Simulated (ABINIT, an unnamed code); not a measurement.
# KRb2InF6 (Fm-3m): G0W0 on several meshes in ABINIT

How does the mesh move the gap of KRb2InF6 (Fm-3m)?

Program: ABINIT 10.8.3. Level of theory: LDA and many-body steps on it, plane waves. Results are calculated unless marked as measured.

### Step 1. Starting point

The structure is cubic, space group Fm-3m (No. 225). The conventional cell has a = 9.091 Å, b = 9.091 Å, c = 9.091 Å, α = 90.00°, β = 90.00°, γ = 90.00°. K has 6 F at 2.47 Å nearest. Rb has 12 F at 3.22 Å nearest. Nearest to In lie 6 F at 2.07 Å. Nearest to F lie 1 In at 2.07 Å and 1 K at 2.47 Å and 4 Rb at 3.22 Å. Farther neighbours and most contacts between anions are not listed.

Structure file:

```cif
data_structure
_symmetry_space_group_name_H-M 'Fm-3m'
_symmetry_Int_Tables_number 225
_cell_length_a 9.0910
_cell_length_b 9.0910
_cell_length_c 9.0910
_cell_angle_alpha 90.000
_cell_angle_beta 90.000
_cell_angle_gamma 90.000
_cell_volume 751.34
loop_
_atom_site_label
_atom_site_type_symbol
_atom_site_symmetry_multiplicity
_atom_site_Wyckoff_symbol
_atom_site_fract_x
_atom_site_fract_y
_atom_site_fract_z
_atom_site_occupancy
K1 K 4 b 0.50000 0.00000 0.00000 1
Rb1 Rb 8 c 0.25000 0.75000 0.75000 1
In1 In 4 a 0.00000 0.00000 0.00000 1
F1 F 24 e 0.50000 0.00000 0.72800 1
```

The cell and positions come from the Crystallography Open Database and are kept as given unless a step says otherwise.

### Step 2. Empty states on the mesh, 2×2×2 mesh, 472 bands

This step: ABINIT 10.8.3; DFT, LDA, plane waves, norm-conserving pseudopotentials.

The sums over transitions need many empty states on a uniform mesh; this step solves for them.

run.abi reads:

```
acell 3*1.0 Angstrom
rprim 
  -0.000000000000 4.545515000000 4.545515000000
  4.545515000000 -0.000000000000 4.545515000000
  4.545515000000 4.545515000000 -0.000000000000
ntypat 4
znucl 19 37 49 9
natom 10
typat 1 2 2 3 4 4 4 4 4 4
xred 
  0.500000000000 0.500000000000 0.500000000000
  0.250000000000 0.250000000000 0.250000000000
  0.750000000000 0.750000000000 0.750000000000
  0.000000000000 -0.000000000000 -0.000000000000
  0.228000000000 0.228000000000 0.772000000000
  0.772000000000 0.772000000000 0.228000000000
  0.772000000000 0.228000000000 0.228000000000
  0.228000000000 0.772000000000 0.772000000000
  0.228000000000 0.772000000000 0.228000000000
  0.772000000000 0.228000000000 0.772000000000
pp_dirpath "pseudos"
pseudos "K.upf, Rb.upf, In.upf, F.upf"
ecut 36
ngkpt 2 2 2
nshiftk 1
shiftk 0 0 0
kptopt 1
chksymbreak 0
iscf -2
irdden 1
istwfk *1
nband 472
nbdbuf 42
tolwfr 1e-09
nstep 60
prtvol 0
indata_prefix "in"
outdata_prefix "out"
tmpdata_prefix "tmp"
```

Run with:

```
$ OMP_NUM_THREADS=2 mpirun -n 3 abinit run.abi > log
```

Numbers of over 12 decimals in the logs are rounded to 6 here.

Output:

```text
.Version 10.8.3 of ABINIT. v10.8.2 released Aug 2026.

 Symmetries : space group Fm -3 m (#225); Bravais cF (face-center cubic)
[... echo of the input left out ...]
== DATASET  1 ==================================================================
-   mpi_nproc: 3, omp_nthreads: 2 (-1 if OMP is not activated)

--- !DatasetInfo
iteration_state: {dtset: 1, }
dimensions: {natom: 10, nkpt: 3, mband: 472, nsppol: 1, nspinor: 1, nspden: 1, mpw: 13107, }
cutoff_energies: {ecut:  36.0, pawecutdg:  -1.0, }
[...]
3.46560    3.46562    3.46568    3.47604    3.47622    3.49701    3.49716    3.49746
   3.50732    3.50945    3.51467    3.51925    3.52262    3.53140    3.53614    3.53994
 prteigrs : prtvol=0 or 1, do not print more k-points.

== END DATASET(S) ==============================================================
================================================================================

 -outvars: echo values of variables after computation  --------
            nband         472
             nkpt           3
          spgroup         225
 [... the other variables as echoed above ...]

 Calculation completed.
```

The job ended after 7.5 min (3 MPI ranks of Intel Xeon 6975P-C (Granite Rapids), shared host; peak memory 0.81 GiB).

Numbers from this step:

```
gap                                                           : 5.266 eV
k of the valence top                                          : 0.5, 0, 0
k of the conduction bottom                                    : 0, 0, 0
least direct gap                                              : 5.358 eV
k points computed                                             : 3
lowest point of the top converged band, above the valence top : 90.6147 eV
```

On this mesh the gap is 5.266 eV.

The density comes from a self-consistent run that is not shown.

### Step 3. Screening, 2×2×2 mesh, 202 bands, screening to 141.5 eV

The RPA dielectric matrix is built and inverted for each q.

This step: RPA screening on LDA, plane waves, norm-conserving pseudopotentials.

run.abi, as its differences from that of step 2:

```diff
@@ -28,10 +28,11 @@
 chksymbreak 0
-iscf -2
-irdden 1
 istwfk *1
-nband 472
-nbdbuf 42
-tolwfr 1e-09
-nstep 60
-prtvol 0
+occopt 1
+irdwfk 1
+optdriver 3
+nband 202
+ecuteps 5.2
+inclvkb 2
+awtr 1
+symchi 1
 indata_prefix "in"
```

Run with:

```
$ OMP_NUM_THREADS=1 mpirun -n 8 abinit run.abi > log
```

Output:

```text
.Version 10.8.3 of ABINIT. v10.8.2 released Aug 2026.

 Symmetries : space group Fm -3 m (#225); Bravais cF (face-center cubic)
[... echo of the input left out ...]
== DATASET  1 ==================================================================
-   mpi_nproc: 8, omp_nthreads: 1 (-1 if OMP is not activated)

--- !DatasetInfo
iteration_state: {dtset: 1, }
dimensions: {natom: 10, nkpt: 3, mband: 202, nsppol: 1, nspinor: 1, nspden: 1, mpw: 13107, }
cutoff_energies: {ecut:  36.0, pawecutdg:  -1.0, }
electrons: {nelect:   9.00000000E+01, charge:   0.00000000E+00, occopt:   1.00000000E+00, tsmear:   1.00000000E-02, }

 SCREENING: Calculation of the susceptibility and dielectric matrices

 Based on a program developped by R.W. Godby, V. Olevano, G. Onida, and L. Reining.
 Incorporated in ABINIT by V. Olevano, G.-M. Rignanese, and M. Torrent.
.Using double precision arithmetic ; gwpc =  8

[... cell and pseudopotentials left out ...]
--------------------------------------------------------------------------------

 ==== K-mesh for the wavefunctions ====
 Number of points in the irreducible wedge :     3
[... list of points left out ...]
 Together with 48 symmetry operations and time-reversal symmetry
 yields     8 points in the full Brillouin Zone.

 ==== Q-mesh for the screening function ====
 Number of points in the irreducible wedge :     3
[... list of points left out ...]
 Together with 48 symmetry operations and time-reversal symmetry
 yields     8 points in the full Brillouin Zone.

 setmesh: FFT mesh size selected  =    45x   45x   45
          total number of points  =        91125

 vcoul_init : cutoff-mode = AUXILIARY_FUNCTION
 q-points for optical limit:   1
     1)      0.000010    0.000020    0.000030

- screening: taking advantage of time-reversal symmetry
- Maximum band index for partially occupied states nbvw = 45
- Remaining bands to be divided among processors   nbcw = 157
- Number of bands treated by each node ~19

 Number of electrons calculated from density =   90.0000; Expected =   90.0000
 average of density, n =  0.071001
 r_s =    1.4981
 omega_plasma =   25.7033 [eV]

 calculating chi0 at frequencies [eV] :
  1    0.000000E+00    0.000000E+00
  2    0.000000E+00    2.570330E+01

--------------------------------------------------------------------------------
  q-point number  1        q = ( 0.000000, 0.000000, 0.000000) [r.l.u.]
--------------------------------------------------------------------------------
[... chi0 elements left out ...]
 For q-point:  0.000010 0.000020 0.000030
  dielectric constant =   2.0731
  dielectric constant without local fields =   2.2823

  Average fulfillment of the sum rule on Im[epsilon] for q-point    1 :     46.38  [%]
[... wings left out ...]
  q-point number  2        q = ( 0.500000, 0.000000, 0.000000) [r.l.u.]
--------------------------------------------------------------------------------
[... chi0 elements left out ...]
  Average fulfillment of the sum rule on Im[epsilon] for q-point    2 :     50.97  [%]

 [... 1 further q-points ...]
```

The job ended after 71 s (8 MPI ranks; peak memory 4.7 GiB; 9.4 min of CPU time).

This step gave:

* ε∞ with local fields, on this mesh, along the program's q direction: 2.073
* the same without local fields: 2.282
* plasma frequency: 25.70 eV
* plane waves in the screening matrix: 725

Local fields lower ε∞ by 9 %. On a Γ-centred mesh this coarse the value itself is usually too large, while a short band sum pulls it down.

### Step 4. 2×2×2

The self-energy is evaluated for the states that the input lists, and the levels follow from it, in one-shot runs by the linearised quasiparticle equation.

This step: G0W0 on LDA, plane waves, norm-conserving pseudopotentials.

run.abi, as its differences from that of step 3:

```diff
@@ -31,8 +31,17 @@
 irdwfk 1
-optdriver 3
+optdriver 4
 nband 202
+gwcalctyp 0
+ecutsigx 36
+symsigma 1
+nkptgw 2
+kptgw 
+  0.5000000000 0.0000000000 0.0000000000
+  0.0000000000 0.0000000000 0.0000000000
+bdgw 
+  44 47
+  43 48
 ecuteps 5.2
-inclvkb 2
-awtr 1
-symchi 1
+irdscr 1
+ppmodel 1
 indata_prefix "in"
```

Output:

```text
.Version 10.8.3 of ABINIT. v10.8.2 released Aug 2026.

 Symmetries : space group Fm -3 m (#225); Bravais cF (face-center cubic)
[... echo of the input left out ...]
== DATASET  1 ==================================================================
-   mpi_nproc: 8, omp_nthreads: 1 (-1 if OMP is not activated)

--- !DatasetInfo
iteration_state: {dtset: 1, }
dimensions: {natom: 10, nkpt: 3, mband: 202, nsppol: 1, nspinor: 1, nspden: 1, mpw: 13107, }
cutoff_energies: {ecut:  36.0, pawecutdg:  -1.0, }
electrons: {nelect:   9.00000000E+01, charge:   0.00000000E+00, occopt:   1.00000000E+00, tsmear:   1.00000000E-02, }

 SIGMA: Calculation of the GW corrections

 Based on a program developped by R.W. Godby, V. Olevano, G. Onida, and L. Reining.
 Incorporated in ABINIT by V. Olevano, G.-M. Rignanese, and M. Torrent.
.Using double precision arithmetic ; gwpc =  8

[... cell and pseudopotentials left out ...]
--------------------------------------------------------------------------------

 ==== K-mesh for the wavefunctions ====
 Number of points in the irreducible wedge :     3
[... list of points left out ...]
 Together with 48 symmetry operations and time-reversal symmetry
 yields     8 points in the full Brillouin Zone.

 ==== Q-mesh for screening function ====
 Number of points in the irreducible wedge :     3
[... list of points left out ...]
 Together with 48 symmetry operations and time-reversal symmetry
 yields     8 points in the full Brillouin Zone.

 vcoul_init : cutoff-mode = AUXILIARY_FUNCTION
 q-points for optical limit:   1
     1)      0.000010    0.000020    0.000030
 setmesh: FFT mesh size selected  =    72x   72x   72
          total number of points  =       373248

 Number of electrons calculated from density =   90.0000; Expected =   90.0000
 average of density, n =  0.071001
 r_s =    1.4981
 omega_plasma =   25.7033 [eV]

 === KS Band Gaps ===
  >>>> For spin  1
   Minimum direct gap =   5.3583 [eV], located at k-point      :   0.0000  0.0000  0.0000
   Fundamental gap    =   5.2661 [eV], Top of valence bands at :   0.5000  0.0000  0.0000
                                       Bottom of conduction at :   0.0000  0.0000  0.0000
 SIGMA fundamental parameters:
 PLASMON POLE MODEL  1
 number of plane-waves for SigmaX                13107
 number of plane-waves for SigmaC and W            725
 number of plane-waves for wavefunctions         13107
 number of bands                                   202
 number of independent spin polarizations            1
 number of spinorial components                      1
 number of k-points in IBZ                           3
 number of q-points in IBZ                           3
 number of symmetry operations                      48
 number of k-points in BZ                            8
 number of q-points in BZ                            8
 number of frequencies for dSigma/dE                 9
 frequency step for dSigma/dE [eV]                0.25
 number of omega for Sigma on real axis              0
 max omega for Sigma on real axis  [eV]           0.00
 zcut for avoiding poles [eV]                     0.10

 EPSILON^-1 parameters (SCR file):
 dimension of the eps^-1 matrix on file            725
 dimension of the eps^-1 matrix used               725
 number of plane-waves for wavefunctions         13107
 number of bands                                   202
 number of q-points in IBZ                           3
 number of frequencies                               2
 number of real frequencies                          1
 number of imag frequencies                          1

 matrix elements of self-energy operator (all in [eV])

 Perturbative Calculation

--- !SelfEnergy_ee
iteration_state: {dtset: 1, }
kpoint     : [   0.500,    0.000,    0.000, ]
spin       : 1
KS_gap     :    6.662
QP_gap     :   10.776
Delta_QP_KS:    4.114
data: !SigmaeeData |
     Band     E0 <VxcDFT>   SigX SigC(E0)      Z dSigC/dE  Sig(E)    E-E0       E
       44  -1.439 -23.263 -30.029   4.898   0.811  -0.233 -24.778  -1.515  -2.955
       45  -1.439 -23.263 -30.029   4.898   0.811  -0.233 -24.778  -1.515  -2.955
       46   5.222 -15.623 -10.574  -2.058   0.869  -0.151 -13.024   2.599   7.821
       47   6.491 -10.257  -5.455  -2.461   0.889  -0.125  -8.176   2.081   8.572

--- !SelfEnergy_ee
iteration_state: {dtset: 1, }
kpoint     : [   0.000,    0.000,    0.000, ]
spin       : 1
KS_gap     :    5.358
QP_gap     :    9.229
Delta_QP_KS:    3.870
data: !SigmaeeData |
     Band     E0 <VxcDFT>   SigX SigC(E0)      Z dSigC/dE  Sig(E)    E-E0       E
       43  -1.531 -22.100 -29.597   5.353   0.802  -0.248 -23.818  -1.718  -3.250
       44  -1.531 -22.100 -29.597   5.353   0.802  -0.248 -23.818  -1.718  -3.250
       45  -1.531 -22.100 -29.597   5.353   0.802  -0.248 -23.818  -1.718  -3.250
       46   3.827 -11.717  -6.952  -2.336   0.886  -0.129  -9.564   2.152   5.979
       47   7.409  -8.254  -3.378  -2.505   0.901  -0.110  -6.117   2.137   9.546
       48   7.409  -8.254  -3.378  -2.505   0.901  -0.110  -6.117   2.137   9.546

== END DATASET(S) ==============================================================
================================================================================

 -outvars: echo values of variables after computation  --------
           etotal      0.0000000000E+00
            nband         202
             nkpt           3
          spgroup         225
 [... the other variables as echoed above ...]

 Calculation completed.
```

Elapsed: 32 s, on 8 MPI ranks; peak memory 3.6 GiB.

Numbers from this step:

```
G0W0 gap on the points computed              : 8.934 eV
starting gap on the mesh                     : 5.266 eV
k of the valence top                         : 0.5, 0, 0
k of the conduction bottom                   : 0, 0, 0
Z at the valence top                         : 0.811
Z at the conduction bottom                   : 0.886
least direct G0W0 gap on the computed points : 9.229 eV
```

The gap on the mesh goes from 5.27 eV to 8.93 eV, a correction of +3.67 eV.

### Step 5. Empty states on the mesh, 4×4×4 mesh, 222 bands

This step: DFT, LDA, plane waves, norm-conserving pseudopotentials.

run.abi, as its differences from that of step 4:

```diff
@@ -23,3 +23,3 @@
 ecut 36
-ngkpt 2 2 2
+ngkpt 4 4 4
 nshiftk 1
@@ -28,20 +28,10 @@
 chksymbreak 0
+iscf -2
+irdden 1
 istwfk *1
-occopt 1
-irdwfk 1
-optdriver 4
-nband 202
-gwcalctyp 0
-ecutsigx 36
-symsigma 1
-nkptgw 2
-kptgw 
-  0.5000000000 0.0000000000 0.0000000000
-  0.0000000000 0.0000000000 0.0000000000
-bdgw 
-  44 47
-  43 48
-ecuteps 5.2
-irdscr 1
-ppmodel 1
+nband 222
+nbdbuf 20
+tolwfr 1e-09
+nstep 60
+prtvol 0
 indata_prefix "in"
```

Output:

```text
.Version 10.8.3 of ABINIT. v10.8.2 released Aug 2026.

 Symmetries : space group Fm -3 m (#225); Bravais cF (face-center cubic)
[... echo of the input left out ...]
== DATASET  1 ==================================================================
-   mpi_nproc: 8, omp_nthreads: 1 (-1 if OMP is not activated)

--- !DatasetInfo
iteration_state: {dtset: 1, }
dimensions: {natom: 10, nkpt: 8, mband: 222, nsppol: 1, nspinor: 1, nspden: 1, mpw: 13116, }
cutoff_energies: {ecut:  36.0, pawecutdg:  -1.0, }
[...]
1.78104    1.78217    1.78914    1.78914    1.82691    1.82691    1.82691    1.85464
   1.85464    1.85839    1.85839    1.85839    1.89034    1.89034    1.89035    1.91930
   1.92558    1.92561    1.92571    1.93332    1.93336    1.98122
 prteigrs : prtvol=0 or 1, do not print more k-points.

== END DATASET(S) ==============================================================
================================================================================

 -outvars: echo values of variables after computation  --------
            nband         222
             nkpt           8
          spgroup         225
 [... the other variables as echoed above ...]

 Calculation completed.
```

The job ended after 3.1 min (8 MPI ranks; peak memory 1.2 GiB; 25 min of CPU time).

This step gave:

```
gap                                                           : 5.266 eV
k of the valence top                                          : 0.5, 0, 0
k of the conduction bottom                                    : 0, 0, 0
least direct gap                                              : 5.358 eV
k points computed                                             : 8
lowest point of the top converged band, above the valence top : 49.73 eV
```

On this mesh the gap is 5.266 eV.

### Step 6. Screening, 4×4×4 mesh, 202 bands, screening to 141.5 eV

This step: RPA screening on LDA, plane waves, norm-conserving pseudopotentials.

run.abi, as its differences from that of step 5:

```diff
@@ -28,10 +28,11 @@
 chksymbreak 0
-iscf -2
-irdden 1
 istwfk *1
-nband 222
-nbdbuf 20
-tolwfr 1e-09
-nstep 60
-prtvol 0
+occopt 1
+irdwfk 1
+optdriver 3
+nband 202
+ecuteps 5.2
+inclvkb 2
+awtr 1
+symchi 1
 indata_prefix "in"
```

Output:

```text
.Version 10.8.3 of ABINIT. v10.8.2 released Aug 2026.

 Symmetries : space group Fm -3 m (#225); Bravais cF (face-center cubic)
[... echo of the input left out ...]
== DATASET  1 ==================================================================
-   mpi_nproc: 8, omp_nthreads: 1 (-1 if OMP is not activated)

--- !DatasetInfo
iteration_state: {dtset: 1, }
dimensions: {natom: 10, nkpt: 8, mband: 202, nsppol: 1, nspinor: 1, nspden: 1, mpw: 13116, }
cutoff_energies: {ecut:  36.0, pawecutdg:  -1.0, }
electrons: {nelect:   9.00000000E+01, charge:   0.00000000E+00, occopt:   1.00000000E+00, tsmear:   1.00000000E-02, }

 SCREENING: Calculation of the susceptibility and dielectric matrices

 Based on a program developped by R.W. Godby, V. Olevano, G. Onida, and L. Reining.
 Incorporated in ABINIT by V. Olevano, G.-M. Rignanese, and M. Torrent.
.Using double precision arithmetic ; gwpc =  8

[... cell and pseudopotentials left out ...]
--------------------------------------------------------------------------------

 ==== K-mesh for the wavefunctions ====
 Number of points in the irreducible wedge :     8
[... list of points left out ...]
 Together with 48 symmetry operations and time-reversal symmetry
 yields    64 points in the full Brillouin Zone.

 ==== Q-mesh for the screening function ====
 Number of points in the irreducible wedge :     8
[... list of points left out ...]
 Together with 48 symmetry operations and time-reversal symmetry
 yields    64 points in the full Brillouin Zone.

 setmesh: FFT mesh size selected  =    45x   45x   45
          total number of points  =        91125

 vcoul_init : cutoff-mode = AUXILIARY_FUNCTION
 q-points for optical limit:   1
     1)      0.000010    0.000020    0.000030

- screening: taking advantage of time-reversal symmetry
- Maximum band index for partially occupied states nbvw = 45
- Remaining bands to be divided among processors   nbcw = 157
- Number of bands treated by each node ~19

 Number of electrons calculated from density =   90.0000; Expected =   90.0000
 average of density, n =  0.071001
 r_s =    1.4981
 omega_plasma =   25.7033 [eV]

 calculating chi0 at frequencies [eV] :
  1    0.000000E+00    0.000000E+00
  2    0.000000E+00    2.570330E+01

--------------------------------------------------------------------------------
  q-point number  1        q = ( 0.000000, 0.000000, 0.000000) [r.l.u.]
--------------------------------------------------------------------------------
[... chi0 elements left out ...]
 For q-point:  0.000010 0.000020 0.000030
  dielectric constant =   2.0641
  dielectric constant without local fields =   2.2728

  Average fulfillment of the sum rule on Im[epsilon] for q-point    1 :     46.32  [%]
[... wings left out ...]
  q-point number  2        q = ( 0.250000, 0.000000, 0.000000) [r.l.u.]
--------------------------------------------------------------------------------
[... chi0 elements left out ...]
  Average fulfillment of the sum rule on Im[epsilon] for q-point    2 :     54.81  [%]

 [... 6 further q-points ...]
```

Run time: 7.4 min. Hardware: 8 MPI ranks; peak memory 9 GiB.

This step gave:

```
ε∞ with local fields, on this mesh, along the program's q direction : 2.064
the same without local fields                                       : 2.273
plasma frequency                                                    : 25.70 eV
plane waves in the screening matrix                                 : 725
```

(Part 1 of 2 ends here.)

[Paths, hosts, dates, memory and timing lines, banners, echoed tables and standing remarks are left out of the program output.]

[Logs are printed without paths, hosts, clocks, repeated set-up lines and the standing remarks that a program may print on its own settings, such as how far it seeks lower states.]

[Runs of the session that timed out or met a known fault of the program may be left out.]

[Hosts, paths, dates, database ids (printed as entryN), source tags and the programs' standing remarks are cut or masked in the printed files.]

[G0W0 gaps are taken among the corrected bands and points alone; a level outside them can change the order at an edge.]

[Where the unnamed code stands beside ABINIT at settings called matched, ABINIT's density can come from a denser mesh and the files from another edition; pairs whose starting gaps differed by over 0.03 eV were left out, so agreement reads better than it is.]
